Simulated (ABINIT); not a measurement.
## What self-consistency adds to GW gaps

Aim: the change of gap from eigenvalue and quasiparticle self-consistency over a set of crystals.

Gaps and energies not marked as measured are computed: ABINIT 10.8.3, plane waves, norm-conserving files.

The database entry behind the starting cell differs from later determinations by our own check (0.1 to 0.3 % short, probably kX units), so it need not match the best structure at ambient conditions.

### Step 1. Method

Loops that did not settle are left out of this table. Each loop was run until the gap settled to 0.01 to 0.02 eV. evGW0 updates the levels in G alone, evGW those in G and W, QSGW levels and orbitals. Where a scheme ran at other bands or cutoff, its change from its own G0W0 step is added to the G0W0 column.

One of the inputs, for BN (Qingsongite):

```
acell 3*1.0 Angstrom
rprim 
  -0.000000000000 1.807500000000 1.807500000000
  1.807500000000 0.000000000000 1.807500000000
  1.807500000000 1.807500000000 -0.000000000000
ntypat 2
znucl 5 7
natom 2
typat 1 2
xred 
  0.000000000000 0.000000000000 0.000000000000
  0.250000000000 0.250000000000 0.250000000000
pp_dirpath "pseudos"
pseudos "B.upf, N.upf"
ecut 36
ngkpt 6 6 6
nshiftk 1
shiftk 0 0 0
kptopt 1
chksymbreak 0
istwfk *1
occopt 1
irdwfk 1
optdriver 4
nband 34
gwcalctyp 0
ecutsigx 36
symsigma 1
nkptgw 2
kptgw 
  0.0000000000 0.0000000000 0.0000000000
  0.5000000000 0.5000000000 0.0000000000
bdgw 
  2 7
  3 6
ecuteps 4.8
irdscr 1
ppmodel 1
indata_prefix "in"
outdata_prefix "out"
tmpdata_prefix "tmp"
```

### Step 2. The crystals

| crystal | space group | atoms | Å³/atom | start | mesh | bands | screening cutoff (eV) |
| --- | --- | --- | --- | --- | --- | --- | --- |
| BN (Qingsongite) | F-43m | 2 | 5.9 | LDA | 6×6×6 | 34 | 130.6 |
| CaO (Lime) | Fm-3m | 2 | 13.9 | PBE | 4×4×4 | 136 | 217.7 |
| Ba2H3I (P-3m1) | P-3m1 | 6 | 24.1 | LDA | 3×3×1 | 110 | 106.1 |
| BeS (F-43m) | F-43m | 2 | 14.3 | PBE | 4×4×4 | 26 | 108.8 |
| NaI (Fm-3m) | Fm-3m | 2 | 33.9 | PBE | 4×4×4 | 46 | 87.1 |
| HgS (Cinnabar) | P3_221 | 6 | 23.5 | PBE | 3×3×2 | 145 | 108.8 |
| SrTiO3 (Tausonite) | Pm-3m | 5 | 11.9 | PBE | 4×4×4 | 176 | 163.3 |

### Step 3. Gaps on the mesh

In eV.

| crystal | start | G0W0 | evGW0 | evGW | QSGW |
| --- | --- | --- | --- | --- | --- |
| BN (Qingsongite) | 4.42 | 6.04 | 6.26 | 6.63 | 6.78 |
| CaO (Lime) | 3.66 | 5.79 | - | - | 6.85 |
| Ba2H3I (P-3m1) | 2.31 | 3.91 | 4.15 | 4.51 | 4.49 |
| BeS (F-43m) | 3.11 | 4.38 | - | - | 4.92 |
| NaI (Fm-3m) | 3.64 | 5.35 | - | - | 6.48 |
| HgS (Cinnabar) | 1.44 | 2.29 | 2.38 | 2.54 | 2.60 |
| SrTiO3 (Tausonite) | 1.91 | 3.47 | 3.83 | 4.56 | 3.68 |

### Step 4. Differences

| treatment | crystals | mean change from G0W0 (eV) | least | most | mean change (% of the gap) |
| --- | --- | --- | --- | --- | --- |
| evGW0 | 4 | +0.23 | +0.09 | +0.36 | +6 |
| evGW | 4 | +0.63 | +0.25 | +1.08 | +17 |
| QSGW | 7 | +0.65 | +0.21 | +1.14 | +14 |

### Step 5. Results

```
crystals           : 7
nearest to G0W0    : evGW0, +0.23 eV on average
farthest from G0W0 : QSGW, +0.65 eV on average
```

**Reading.** Against G0W0 the mean changes are +0.23 eV (evGW0), +0.63 eV (evGW) and +0.65 eV (QSGW). Updating W usually weakens the screening, since the gap it sees is wider. Relative to its gap, NaI (Fm-3m) responds most to QSGW: +1.14 eV on 5.35 eV. For QSGW the change grows with the gap (correlation 0.82). Vertex terms are left out. In the updated screening the q = 0 part is built from Kohn-Sham bands under a rigid shift, the other q from the quasiparticle levels. For Ba2H3I, HgS, NaI and SrTiO3: the many-body steps are scalar-relativistic: spin-orbit coupling is not in them. For SrTiO3: this is the ideal cubic cell; many perovskites, halides above all, are cubic only on average, and local tilts or off-centring can widen the gap.

Wall times in the study that this comes from, which may hold more runs than are used here (ABINIT), on shared hosts:

| run | level | formula | atoms | k-mesh | cutoff | bands | screening cutoff | frequencies | hardware | runs | wall time |
| --- | --- | --- | --- | --- | --- | --- | --- | --- | --- | --- | --- |
| SCF | PBE | SrTiO3 | 5 | 6×6×6 | 38 Ha | – | – | – | 4 MPI ranks of Arm Neoverse V2 | 1 | 32 s |
| states at fixed density | PBE | SrTiO3 | 5 | 4×4×4 | 38 Ha | 184 | – | – | 4 MPI ranks of Arm Neoverse V2 | 1 | 2.8 min |
| screening | PBE | SrTiO3 | 5 | 4×4×4 | 38 Ha | 176 | 6 Ha | plasmon pole | 4 MPI ranks of Arm Neoverse V2 | 1 | 1.8 min |
| G0W0 self-energy | PBE | SrTiO3 | 5 | 4×4×4 | 38 Ha | 176 | 6 Ha | plasmon pole | 4 MPI ranks of Arm Neoverse V2 | 1 | 18 s |
| evGW0 self-energy, one cycle | PBE | SrTiO3 | 5 | 4×4×4 | 38 Ha | 176 | 6 Ha | plasmon pole | 4 MPI ranks of Arm Neoverse V2 | 4 | 8.9 to 9 min each |
| screening, one cycle | PBE | SrTiO3 | 5 | 4×4×4 | 38 Ha | 176 | 6 Ha | plasmon pole | 4 MPI ranks of Arm Neoverse V2 | 8 | 26 s to 1.7 min each |
| evGW self-energy, one cycle | PBE | SrTiO3 | 5 | 4×4×4 | 38 Ha | 176 | 6 Ha | plasmon pole | 4 MPI ranks of Arm Neoverse V2 | 4 | 9 to 9.2 min each |
| SCF | PBE | SrTiO3; BeS | 2 to 5 | 6×6×6 to 8×8×8 | 38 Ha | – | – | – | 4 MPI ranks of Arm Neoverse V1 | 2 | 6.9 to 41 s each |
| states at fixed density | PBE | SrTiO3; BeS | 2 to 5 | 4×4×4 | 38 Ha | 30 to 124 | – | – | 4 MPI ranks of Arm Neoverse V1 | 2 | 3.4 s to 3.5 min each |
| screening | PBE | SrTiO3; BeS | 2 to 5 | 4×4×4 | 38 Ha | 26 to 116 | 4 Ha to 5 Ha | plasmon pole | 4 MPI ranks of Arm Neoverse V1 | 2 | 3.3 to 68 s each |
| G0W0 self-energy | PBE | SrTiO3; BeS | 2 to 5 | 4×4×4 | 38 Ha | 26 to 116 | 4 Ha to 5 Ha | plasmon pole | 4 MPI ranks of Arm Neoverse V1 | 2 | 2.3 to 12 s each |
| QSGW self-energy, one cycle | PBE | SrTiO3; BeS | 2 to 5 | 4×4×4 | 38 Ha | 26 to 116 | 4 Ha to 5 Ha | plasmon pole | 4 MPI ranks of Arm Neoverse V1 | 14 | 16 s to 7.3 min each |
| screening, one cycle | PBE | SrTiO3; BeS | 2 to 5 | 4×4×4 | 38 Ha | 26 to 116 | 4 Ha to 5 Ha | plasmon pole | 4 MPI ranks of Arm Neoverse V1 | 24 | 2 to 57 s each |
| SCF | PBE | SrTiO3; NaI | 2 to 5 | 6×6×6 | 38 Ha | – | – | – | 8 MPI ranks of Arm Neoverse V2 | 2 | 6.1 to 20 s each |
| states at fixed density | PBE | SrTiO3; NaI | 2 to 5 | 4×4×4 | 38 Ha | 50 to 124 | – | – | 8 MPI ranks of Arm Neoverse V2 | 2 | 7.3 s to 1.8 min each |
| screening | PBE | SrTiO3; NaI | 2 to 5 | 4×4×4 | 38 Ha | 46 to 116 | 3.2 Ha to 5 Ha | plasmon pole | 8 MPI ranks of Arm Neoverse V2 | 2 | 5 to 27 s each |
| G0W0 self-energy | PBE | SrTiO3; NaI | 2 to 5 | 4×4×4 | 38 Ha | 46 to 116 | 3.2 Ha to 5 Ha | plasmon pole | 8 MPI ranks of Arm Neoverse V2 | 2 | 2.6 to 6.4 s each |
| QSGW self-energy, one cycle | PBE | SrTiO3; NaI | 2 to 5 | 4×4×4 | 38 Ha | 46 to 116 | 3.2 Ha to 5 Ha | plasmon pole | 8 MPI ranks of Arm Neoverse V2 | 16 | 1.9 to 3 min each |
| screening, one cycle | PBE | SrTiO3; NaI | 2 to 5 | 4×4×4 | 38 Ha | 46 to 116 | 3.2 Ha to 5 Ha | plasmon pole | 8 MPI ranks of Arm Neoverse V2 | 28 | 2.6 to 24 s each |
| SCF | PBE | SrTiO3 | 5 | 6×6×6 | 38 Ha | – | – | – | 8 MPI ranks of Intel Xeon Platinum 8375C at 2.90GHz (Ice Lake) | 1 | 54 s |
| states at fixed density | PBE | SrTiO3 | 5 | 4×4×4 | 38 Ha | 184 | – | – | 8 MPI ranks of Intel Xeon Platinum 8375C at 2.90GHz (Ice Lake) | 1 | 3.7 min |
| screening | PBE | SrTiO3 | 5 | 4×4×4 | 38 Ha | 176 | 6 Ha | plasmon pole | 8 MPI ranks of Intel Xeon Platinum 8375C at 2.90GHz (Ice Lake) | 1 | 2.6 min |
| G0W0 self-energy | PBE | SrTiO3 | 5 | 4×4×4 | 38 Ha | 176 | 6 Ha | plasmon pole | 8 MPI ranks of Intel Xeon Platinum 8375C at 2.90GHz (Ice Lake) | 1 | 20 s |
| evGW0 self-energy, one cycle | PBE | SrTiO3 | 5 | 4×4×4 | 38 Ha | 176 | 6 Ha | plasmon pole | 8 MPI ranks of Intel Xeon Platinum 8375C at 2.90GHz (Ice Lake) | 4 | 8 to 9 min each |
| screening, one cycle | PBE | SrTiO3 | 5 | 4×4×4 | 38 Ha | 176 | 6 Ha | plasmon pole | 8 MPI ranks of Intel Xeon Platinum 8375C at 2.90GHz (Ice Lake) | 4 | 30 s to 2 min each |
| evGW self-energy, one cycle | PBE | SrTiO3 | 5 | 4×4×4 | 38 Ha | 176 | 6 Ha | plasmon pole | 8 MPI ranks of Intel Xeon Platinum 8375C at 2.90GHz (Ice Lake) | 1 | 6.5 min |
| SCF | PBE | HgS | 6 | 6×6×2 | 29 Ha | – | – | – | 16 MPI ranks of Arm Neoverse N1 | 2 | 39 to 45 s each |
| bands | PBE | HgS | 6 | – | 29 Ha | – | – | – | 16 MPI ranks of Arm Neoverse N1 | 2 | 76 to 90 s each |
| states at fixed density | PBE | HgS | 6 | 3×3×2 | 29 Ha | 159 to 311 | – | – | 16 MPI ranks of Arm Neoverse N1 | 2 | 88 s to 4.5 min each |
| screening | PBE | HgS | 6 | 3×3×2 | 29 Ha | 145 to 303 | 4 Ha to 4.8 Ha | plasmon pole | 16 MPI ranks of Arm Neoverse N1 | 2 | 67 s to 4.6 min each |
| G0W0 self-energy | PBE | HgS | 6 | 3×3×2 | 29 Ha | 145 to 303 | 4 Ha to 4.8 Ha | plasmon pole | 16 MPI ranks of Arm Neoverse N1 | 2 | 9.1 to 20 s each |
| evGW0 self-energy, one cycle | PBE | HgS | 6 | 3×3×2 | 29 Ha | 303 | 4.8 Ha | plasmon pole | 16 MPI ranks of Arm Neoverse N1 | 4 | 13 to 14 min each |
| screening, one cycle | PBE | HgS | 6 | 3×3×2 | 29 Ha | 145 to 303 | 4 Ha to 4.8 Ha | plasmon pole | 16 MPI ranks of Arm Neoverse N1 | 12 | 30 s to 3.8 min each |
| evGW self-energy, one cycle | PBE | HgS | 6 | 3×3×2 | 29 Ha | 303 | 4.8 Ha | plasmon pole | 16 MPI ranks of Arm Neoverse N1 | 2 | 13 to 14 min each |
| QSGW self-energy, one cycle | PBE | HgS | 6 | 3×3×2 | 29 Ha | 145 | 4 Ha | plasmon pole | 16 MPI ranks of Arm Neoverse N1 | 5 | 4.7 to 5.3 min each |
| bands | PBE | NaI | 2 | – | 38 Ha | – | – | – | 8 MPI ranks of Arm Neoverse V2 | 1 | 8.1 s |
| bands | PBE | BeS | 2 | – | 38 Ha | – | – | – | 4 MPI ranks of Arm Neoverse V1 | 1 | 6.1 s |
| SCF | LDA | Ba2H3I | 6 | 6×6×4 | 31 Ha | – | – | – | 4 MPI ranks of Arm Neoverse V1 | 2 | 51 s each |
| bands | LDA | Ba2H3I | 6 | – | 31 Ha | – | – | – | 4 MPI ranks of Arm Neoverse V1 | 2 | 74 to 79 s each |
| states at fixed density | LDA | Ba2H3I | 6 | 3×3×1 | 31 Ha | 80 to 120 | – | – | 4 MPI ranks of Arm Neoverse V1 | 2 | 24 to 42 s each |
| screening | LDA | Ba2H3I | 6 | 3×3×1 | 31 Ha | 74 to 110 | 3.2 Ha to 3.9 Ha | plasmon pole | 4 MPI ranks of Arm Neoverse V1 | 2 | 8.9 to 14 s each |
| G0W0 self-energy | LDA | Ba2H3I | 6 | 3×3×1 | 31 Ha | 74 to 110 | 3.2 Ha to 3.9 Ha | plasmon pole | 4 MPI ranks of Arm Neoverse V1 | 2 | 5.8 to 9.3 s each |
| QSGW self-energy, one cycle | LDA | Ba2H3I | 6 | 3×3×1 | 31 Ha | 74 | 3.2 Ha | plasmon pole | 4 MPI ranks of Arm Neoverse V1 | 7 | 17 to 18 s each |
| screening, one cycle | LDA | Ba2H3I | 6 | 3×3×1 | 31 Ha | 74 to 110 | 3.2 Ha to 3.9 Ha | plasmon pole | 4 MPI ranks of Arm Neoverse V1 | 18 | 4.9 to 9.5 s each |
| evGW0 self-energy, one cycle | LDA | Ba2H3I | 6 | 3×3×1 | 31 Ha | 110 | 3.9 Ha | plasmon pole | 4 MPI ranks of Arm Neoverse V1 | 4 | 38 to 39 s each |
| evGW self-energy, one cycle | LDA | Ba2H3I | 6 | 3×3×1 | 31 Ha | 110 | 3.9 Ha | plasmon pole | 4 MPI ranks of Arm Neoverse V1 | 3 | 38 s each |
| SCF | PBE | CaO | 2 | 8×8×8 | 36 Ha | – | – | – | 8 MPI ranks of Arm Neoverse N1 | 1 | 10 s |
| bands | PBE | CaO | 2 | – | 36 Ha | – | – | – | 8 MPI ranks of Arm Neoverse N1 | 1 | 9.2 s |
| states at fixed density | PBE | CaO | 2 | 4×4×4 | 36 Ha | 144 | – | – | 8 MPI ranks of Arm Neoverse N1 | 1 | 21 s |
| screening | PBE | CaO | 2 | 4×4×4 | 36 Ha | 136 | 8 Ha | plasmon pole | 8 MPI ranks of Arm Neoverse N1 | 1 | 32 s |
| G0W0 self-energy | PBE | CaO | 2 | 4×4×4 | 36 Ha | 136 | 8 Ha | plasmon pole | 8 MPI ranks of Arm Neoverse N1 | 1 | 9.1 s |
| QSGW self-energy, one cycle | PBE | CaO | 2 | 4×4×4 | 36 Ha | 136 | 8 Ha | plasmon pole | 8 MPI ranks of Arm Neoverse N1 | 7 | 2.7 to 3.6 min each |
| screening, one cycle | PBE | CaO | 2 | 4×4×4 | 36 Ha | 136 | 8 Ha | plasmon pole | 8 MPI ranks of Arm Neoverse N1 | 12 | 5.1 to 30 s each |
| SCF | LDA | BN | 2 | 10×10×10 | 36 Ha | – | – | – | 4 MPI ranks of Arm Neoverse N1 | 2 | 7 to 7.2 s each |
| bands | LDA | BN | 2 | – | 36 Ha | – | – | – | 4 MPI ranks of Arm Neoverse N1 | 2 | 5.2 to 5.5 s each |
| states at fixed density | LDA | BN | 2 | 6×6×6 | 36 Ha | 42 to 56 | – | – | 4 MPI ranks of Arm Neoverse N1 | 2 | 7.3 to 8.5 s each |
| screening | LDA | BN | 2 | 6×6×6 | 36 Ha | 34 to 48 | 4.8 Ha to 9.7 Ha | plasmon pole | 4 MPI ranks of Arm Neoverse N1 | 2 | 11 to 15 s each |
| G0W0 self-energy | LDA | BN | 2 | 6×6×6 | 36 Ha | 34 to 48 | 4.8 Ha to 9.7 Ha | plasmon pole | 4 MPI ranks of Arm Neoverse N1 | 2 | 3.4 to 7.8 s each |
| QSGW self-energy, one cycle | LDA | BN | 2 | 6×6×6 | 36 Ha | 48 | 9.7 Ha | plasmon pole | 4 MPI ranks of Arm Neoverse N1 | 5 | 4.1 min each |
| screening, one cycle | LDA | BN | 2 | 6×6×6 | 36 Ha | 34 to 48 | 4.8 Ha to 9.7 Ha | plasmon pole | 4 MPI ranks of Arm Neoverse N1 | 14 | 2.8 to 14 s each |
| SCF | LDA | BN | 2 | 10×10×10 | 36 Ha | – | – | – | 8 MPI ranks of Arm Neoverse N1 | 1 | 4.8 s |
| bands | LDA | BN | 2 | – | 36 Ha | – | – | – | 8 MPI ranks of Arm Neoverse N1 | 1 | 4.1 s |
| states at fixed density | LDA | BN | 2 | 6×6×6 | 36 Ha | 68 | – | – | 8 MPI ranks of Arm Neoverse N1 | 1 | 5 s |
| screening | LDA | BN | 2 | 6×6×6 | 36 Ha | 60 | 9 Ha | plasmon pole | 8 MPI ranks of Arm Neoverse N1 | 1 | 11 s |
| G0W0 self-energy | LDA | BN | 2 | 6×6×6 | 36 Ha | 60 | 9 Ha | plasmon pole | 8 MPI ranks of Arm Neoverse N1 | 1 | 6.3 s |
| evGW0 self-energy, one cycle | LDA | BN | 2 | 6×6×6 | 36 Ha | 60 | 9 Ha | plasmon pole | 8 MPI ranks of Arm Neoverse N1 | 3 | 92 to 93 s each |
| screening, one cycle | LDA | BN | 2 | 6×6×6 | 36 Ha | 60 | 9 Ha | plasmon pole | 8 MPI ranks of Arm Neoverse N1 | 6 | 2.8 to 12 s each |
| evGW self-energy, one cycle | LDA | BN | 2 | 6×6×6 | 36 Ha | 60 | 9 Ha | plasmon pole | 8 MPI ranks of Arm Neoverse N1 | 3 | 92 to 94 s each |
| evGW0 self-energy, one cycle | LDA | BN | 2 | 6×6×6 | 36 Ha | 34 | 4.8 Ha | plasmon pole | 4 MPI ranks of Arm Neoverse N1 | 3 | 38 to 39 s each |
| evGW self-energy, one cycle | LDA | BN | 2 | 6×6×6 | 36 Ha | 34 | 4.8 Ha | plasmon pole | 4 MPI ranks of Arm Neoverse N1 | 3 | 38 s each |

Each time is that of one step. Some steps read the files of earlier runs, which need not all be listed here.

[Logs are printed without paths, hosts, clocks, repeated set-up lines and the standing remarks that a program may print on its own settings, such as how far it seeks lower states.]

[Left out beforehand: crystals with runaway screening, known faults of the files or negative or very small gaps, and measured values struck by readers.]

[Hosts, paths, dates, database ids (printed as entryN), source tags and the programs' standing remarks are cut or masked in the printed files.]
